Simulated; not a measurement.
# Polarisability and absorbance of two-dimensional MoSeO (model structure)

Aim: how much light one layer of MoSeO (model structure) absorbs, and at which energies. The cell was made here by substitution or stacking, whether or not such a phase is known.

Calculated with an electronic-structure code; DFT, PBE, plane-wave PAW, default files, scalar-relativistic, independent-particle optical response without local fields.

This is a report of a sequence of runs, with most program output left out.

### 1. The starting structure

The cell holds 3 atoms: 1 Mo, 1 Se and 1 O. Its edges and angles: a = 2.951 Å, b = 2.951 Å, c = 29.619 Å, α = 90.0°, β = 90.0°, γ = 120.0°. All S replaced by O in a single layer of MoSeS. Vacuum lies along c. The height across the vacuum is the one that the program set for its solve, not the one typed.

### 2. Relaxation

The structure was built or cut out here, so it is relaxed before any spectrum is computed.

This step: DFT, PBE, plane-wave PAW, default files, scalar-relativistic, relaxation.

input.yaml reads:

```yaml
crystal:
  lattice:
    - [2.95128919, 0.0, 0.0]
    - [-1.47564459, 2.55589141, 0.0]
    - [0.0, 0.0, 19.20653151]
  atoms:
    - { symbol: Mo, position: [0.0, 0.0, 0.50405145] }
    - { symbol: Se, position: [0.66666667, 0.33333333, 0.42425577] }
    - { symbol: O, position: [0.66666667, 0.33333333, 0.57574423] }
  periodic: [true, true, false]
kpoints:
  mp_grid: { grid: [10, 10, 1] }
scf:
  occupations: { method: fermi_dirac, width: 0.05 }
hamiltonian:
  xc: pbe
  pseudopotentials: { kind: paw }
output:
  forces: true
  stress: true
relax:
  f_tol: 0.02
  max_steps: 50
  cell: {}
```

Command:

```sh
> dft run input.yaml --threads 4 --pin off --max-ram 8192MiB --backend cpu --events-out ev --progress --plain --runs-dir out
```

Run time: 27 s. Hardware: 4 threads of Intel Xeon Platinum 8259CL at 2.50GHz (Skylake/Cascade Lake), shared host; peak memory 0.59 GiB.

With the open boundary the program solves in a cell lengthened to 29.6 Å along the normal; volumes below are of that cell.

Step by step:

| step | energy less that of the first step (eV) | largest force component (eV/Å) | volume (Å³) |
| --- | --- | --- | --- |
| 1 | 0.0000 | 10.0776 | 223.42 |
| 2 | -1.3251 | 1.3004 | 245.76 |
| 3 | -1.3753 | 0.2932 | 240.82 |
| 4 | -1.3777 | 0.0706 | 241.15 |
| 5 | -1.3781 | 0.0195 | 240.61 |
| 6 | -1.3780 | 0.0001 | 240.85 |
| 7* | -1.3876 | 0.0010 | 240.85 |
| 8 | -1.3875 | 0.0006 | 241.31 |
| 9* | -1.3877 | 0.0006 | 241.31 |

Relaxation steps marked * repeat the geometry before them on a plane-wave basis chosen anew for their cell, so energy and pressure can jump there.

The run keeps the 6 symmetry operations that it works with, so distortions that break them were not tested.

```
cell as run  before  after  change
      a (Å)   2.951  3.067  +3.9 %
      b (Å)   2.951  3.067  +3.9 %
```

The atoms that moved most (Å, along periodic axes as changes of fractional coordinates times the final cell, across vacuum about the mean position):

| atom | dx | dy | dz | length |
| --- | --- | --- | --- | --- |
| Mo1 | 0.000 | 0.000 | 0.168 | 0.168 |
| O3 | 0.000 | 0.000 | -0.098 | 0.098 |
| Se2 | 0.000 | 0.000 | -0.070 | 0.070 |

Final coordinates:

```
Mo Se O
1.0
     3.06716    0.00000    0.00000
    -1.53358    2.65624    0.00000
     0.00000    0.00000   29.61914
Mo Se O
1 1 1
Direct
  0.00000 0.00000 0.33252
  0.66667 0.33333 0.27276
  0.66667 0.33333 0.37003
```

The relaxation ends with a largest force component of 5.7e-4 eV/Å.

### 3. Ground state and bands

The self-consistent density comes first; it also tells whether there is a gap, which decides the occupations and the need for a Drude term.

This step: DFT, PBE, plane-wave PAW, default files, scalar-relativistic, ground state.

input.yaml reads:

```yaml
crystal:
  lattice:
    - [3.0671563042, -3.0e-09, 0.0]
    - [-1.5335781495, 2.6562352783, 0.0]
    - [0.0, 0.0, 29.6191357608]
  atoms:
    - { symbol: Mo, position: [0.0, 0.0, 0.3325192492] }
    - { symbol: Se, position: [0.6666666667, 0.3333333333, 0.2727565541] }
    - { symbol: O, position: [0.6666666667, 0.3333333333, 0.3700265081] }
  periodic: [true, true, false]
kpoints:
  mp_grid: { grid: [10, 10, 1] }
  band_path:
    path:
      - [0.0, 0.0, 0.0]
      - [0.5, 0.0, 0.0]
      - [0.33333333, 0.33333333, 0.0]
      - [0.0, 0.0, 0.0]
    npoints: 20
scf:
  occupations: { method: fermi_dirac, width: 0.05 }
  n_extra_bands: 7
hamiltonian:
  xc: pbe
  pseudopotentials: { kind: paw }
output:
  forces: true
  stress: true
  populations: true
  write_bands: true
```

It took 8.1 s on 4 threads; peak memory 0.67 GiB.

This step gave:

| Property | Result |
| --- | --- |
| free energy | -10993.4173 eV |
| Fermi energy | -4.878 eV |
| gap by band count | 0.8737 eV |
| electrons | 36 |
| symmetry operations | 6 |
| gap on the path | 0.7920 eV |
| least direct gap on the path | 1.950 eV |

There is a gap, 0.79 eV on the path, so no carriers' term is needed.

The electronic bands at the labelled points (eV, zero at the Fermi level; v1 is the highest filled band, c1 the lowest empty one):

```csv
point,v4,v3,v2,v1,c1,c2,c3,c4
Γ,-4.10,-2.13,-2.13,-0.39,1.60,1.60,2.47,2.47
halfway,-4.49,-3.40,-2.47,-1.44,0.80,1.46,2.07,2.86
M,-5.13,-3.37,-2.23,-1.52,0.95,1.42,2.38,3.26
halfway,-4.75,-3.73,-3.35,-1.39,0.69,1.69,2.58,2.73
K,-5.20,-4.40,-3.40,-1.55,0.40,1.83,2.57,3.05
halfway,-4.40,-3.51,-2.97,-1.45,0.70,1.44,1.95,2.91
Γ,-4.10,-2.13,-2.13,-0.39,1.60,1.60,2.47,2.47
```

### 4. Spectrum

The spectrum is a sum over vertical transitions between filled and empty bands at the fixed density, so many empty bands are needed.

This step: DFT, PBE, plane-wave PAW, default files, scalar-relativistic, independent-particle optical response without local fields.

input.yaml, the sections that differ from step 3:

```yaml
kpoints:
  mp_grid: { grid: [10, 10, 1] }
scf:
  occupations: { method: fixed }
output:
  optics:
    e_range: [0, 10]
    de: 0.05
    sigma: 0.1
    nscf_kmesh: { grid: [18, 18, 1] }
    bands: { spectra_wanted_up_to: 10 }
# crystal, hamiltonian: as in step 3
```

Run time: 34 s. Hardware: 4 threads; peak memory 1.2 GiB.

Numbers from this step:

- static polarisability along x: 7.283 Å
- onset (0.5 % absorbance, or the direct gap if higher): 1.950 eV
- strongest absorbance peak: 4.167 eV
- peak absorbance: 31.38 %
- least direct gap on the mesh: 1.950 eV
- bands summed: 41
- spectra valid up to: 14.93 eV
- program's estimate of the k-sum error in Im epsilon: 0.1 %
- electrons in the f-sum: 16.81

The absorbance of the free sheet, E ∥ x or y has structure finer than the step of the table below, so its rows give means over 0.5 eV, whole bins alone (the curve runs from 0 to 10 eV). Peaks (eV: height): 2.10: 17.4, 2.95: 22.7, 4.15: 31.2, 7.30: 12.7, 9.85: 11.5.

Absorbance of the free sheet, E ∥ x or y against photon energy; means over each step:

```
photon energy (eV)  absorbance of the free sheet, E ∥ x or y (%)
               1.5                                       0.00161
               2.0                                          10.1
               2.5                                          10.6
               3.0                                          13.8
               3.5                                          11.5
               4.0                                          26.3
               4.5                                          15.4
               5.0                                          12.3
               5.5                                          9.86
               6.0                                          10.0
               6.5                                          11.3
               7.0                                          10.8
               7.5                                          11.5
               8.0                                          7.91
               8.5                                          6.12
               9.0                                          8.80
               9.5                                          9.86
```

The Im polarisability per area, E ∥ x or y has structure finer than the step of the table below, so its rows give means over 0.25 eV, whole bins alone (the curve runs from 0 to 10 eV). Peaks (eV: height): 2.050: 16.2, 2.950: 16.0, 4.150: 18.2.

Im polarisability per area, E ∥ x or y against photon energy; means over each step:

| photon energy (eV) | Im polarisability per area, E ∥ x or y (Å) |
| --- | --- |
| 1.50 | 0 |
| 1.75 | 0.364 |
| 2.00 | 11.2 |
| 2.25 | 11.9 |
| 2.50 | 7.43 |
| 2.75 | 6.87 |
| 3.00 | 11.8 |
| 3.25 | 3.74 |
| 3.50 | 5.76 |
| 3.75 | 10.1 |
| 4.00 | 14.7 |
| 4.25 | 13.3 |
| 4.50 | 5.82 |
| 4.75 | 5.40 |
| 5.00 | 4.48 |
| 5.25 | 3.15 |
| 5.50 | 3.10 |
| 5.75 | 3.46 |
| 6.00 | 2.54 |
| 6.25 | 3.32 |
| 6.50 | 3.17 |
| 6.75 | 2.64 |
| 7.00 | 2.68 |
| 7.25 | 3.01 |
| 7.50 | 2.62 |
| 7.75 | 2.36 |
| 8.00 | 1.71 |
| 8.25 | 1.28 |
| 8.50 | 1.20 |
| 8.75 | 1.36 |
| 9.00 | 1.61 |
| 9.25 | 1.94 |
| 9.50 | 1.74 |
| 9.75 | 1.98 |

The Re polarisability per area, E ∥ x or y by photon energy:

```csv
photon energy (eV),"Re polarisability per area, E ∥ x or y (Å)"
0.00,7.28
0.25,7.33
0.50,7.49
0.75,7.76
1.00,8.22
1.25,8.95
1.50,10.2
1.75,13.4
2.00,19.0
2.25,5.38
2.50,3.76
2.75,8.16
3.00,-0.801
3.25,3.47
3.50,5.68
3.75,8.63
4.00,3.65
4.25,-8.85
4.50,-4.20
4.75,-2.76
5.00,-3.15
5.25,-2.68
5.50,-1.41
5.75,-1.41
6.00,-1.28
6.25,-0.871
6.50,-1.25
6.75,-1.22
7.00,-1.01
7.25,-1.06
7.50,-1.64
7.75,-2.01
8.00,-1.65
8.25,-1.26
8.50,-1.02
8.75,-0.311
9.00,-0.448
9.25,-0.685
9.50,-0.644
9.75,-0.628
10.00,-1.13
```

### 5. Static response with local fields

Perturbation theory gives the static response with local fields and the functional's kernel, and it needs no empty bands.

This step: DFT, PBE, plane-wave PAW, default files, scalar-relativistic, static field response by perturbation theory with local fields.

Changes to input.yaml since step 4:

```diff
@@ -17,8 +17,2 @@
   pseudopotentials: { kind: paw }
-output:
-  optics:
-    e_range: [0, 10]
-    de: 0.05
-    sigma: 0.1
-    nscf_kmesh: { grid: [18, 18, 1] }
-    bands: { spectra_wanted_up_to: 10 }
+dielectric: {}
```

Elapsed: 41 s, on 4 threads; peak memory 1.2 GiB; 2.5 min of CPU time.

This step gave:

```
static polarisability along x : 6.943 Å
```

Polarisability per area with local fields (Å):

```
6.94 0.00 0.00
0.00 6.94 0.00
0.00 0.00 0.36
```

Diagonal elements. Born, by row:

```
atom  Z*xx (e)  Z*yy (e)  Z*zz (e)
 Mo1      0.92      0.92     0.201
 Se2      1.35      1.35     0.026
  O3     -2.27     -2.27    -0.227
```

The principal values of the polarisability per area with local fields are 0.36, 6.94 and 6.94 Å.

### 6. Results

* gap on the path: 0.792 eV
* least direct gap on the path: 1.95 eV
* static polarisability along x: 7.28 Å
* onset (0.5 % absorbance, or the direct gap if higher): 1.95 eV
* strongest absorbance peak: 4.17 eV
* peak absorbance: 31.4 %
* static polarisability along x (static response with local fields): 6.94 Å

What this shows: At this level (PBE, independent particles) the MoSeO sheet has a static in-plane polarisability of 7.28 Å (6.94 Å with local fields) and absorbs 14.1 % of green light at normal incidence. The gap is indirect (0.79 eV), so absorption without phonons can begin only at the direct gap of 1.95 eV. Lines 0.1 eV wide carry a tail of absorption under the direct gap, past the threshold already at 1.82 eV. In the base run the highest peak of the absorbance is 31.4 % of normally incident light, at 4.17 eV (E ∥ x, up to 10 eV). With local fields and the functional's kernel the static response is 6.94 against 7.28 for independent particles (-5 %). In the base spectrum excitons and phonon-assisted transitions are missing, and so are local fields; PBE gaps are as a rule too small, which pulls the onset down and the polarisability up. In the base run ε includes the program's bounded estimate of what the bands above those summed add. In the base run the cell is 29.6 Å high, and the in-plane polarisability is (ε − 1) times that height over 4π; a run in another cell uses its own height.

[Logs are printed without paths, hosts, clocks, repeated set-up lines and the standing remarks that a program may print on its own settings, such as how far it seeks lower states.]

[Hosts, paths, dates, database ids (printed as entryN), source tags and the programs' standing remarks are cut or masked in the printed files.]
